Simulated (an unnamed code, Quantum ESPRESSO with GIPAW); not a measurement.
# C_Q, η_Q and the second-order shift of 35Cl in CdHClO

A plane-wave PAW calculation (PBEsol, the unnamed code) gives this electric field gradient, in 10²¹ V/m² and Cartesian axes, at one Cl site of CdHClO (atom 3; bound to Cd3; site symmetry 3m):

```
     -1.0246        0.0000        0.0000
      0.0000       -1.0246        0.0000
      0.0000        0.0000        2.0493
```

35Cl has spin 3/2, Q = -0.08112 barn and |γ|/2π = 4.1765 MHz/T. The cell is the P6_3mc form of a database entry, atoms relaxed, static and at 0 K. The PAW files were made for PBE.

**Task.** Find C_Q, η_Q and ν_Q, and the shift and width of the central transition under fast MAS at 9.4 T and 16.4 T.

1. The tensor is symmetric and traceless. Its eigenvalues, ordered by size, are V_xx = -1.0246, V_yy = -1.0246 and V_zz = 2.0493.

2. η_Q = (V_xx − V_yy)/V_zz = 0.000.

3. C_Q = eQV_zz/h. One unit of 10²¹ V/m² with one barn gives 24.18 MHz, so C_Q = 24.18 × −0.08112 × 2.0493 = -4.020 MHz. A spectrum shows its size, not its sign.

4. ν_Q = 3C_Q/[2I(2I−1)] = 2.010 MHz in size, and P_Q = |C_Q|√(1 + η²/3) = 4.020 MHz.

5. The resonances lie at ν0 = 39.26 and 68.50 MHz, so ν_Q/ν0 is 0.051 at most and second order holds. The centre of gravity moves by δ_Q = −(3/40)(P_Q/ν0)² F × 10⁶ ppm, with F = [I(I+1) − 3/4]/[I²(2I−1)²] = 0.3333: -262 ppm at 9.4 T and -86.1 ppm at 16.4 T.

6. Summing the second-order term over orientations gives a full width of 561 ppm (22 kHz) and 184 ppm (13 kHz). In ppm both fall as 1/B²: (9.4/16.4)² = 0.329. The spinning rate must pass the static width for this shape to show cleanly.

Measured cost: 5 s on 4 threads of Arm Neoverse V1, shared host (unnamed code, SCF and fields at the nuclei, PBEsol, CdHClO, 8 atoms, k-mesh 11×11×4, cutoff 420 eV).

[Banner, clock, file and message-heading lines were taken out of the pw.x and gipaw.x logs.]

[Logs are printed without paths, hosts, clocks, repeated set-up lines and the standing remarks that a program may print on its own settings, such as how far it seeks lower states.]

[Hosts, paths, dates, database ids (printed as entryN), source tags and the programs' standing remarks are cut or masked in the printed files.]

[This study's Quantum ESPRESSO runs used a patched development version (8.0dev).]
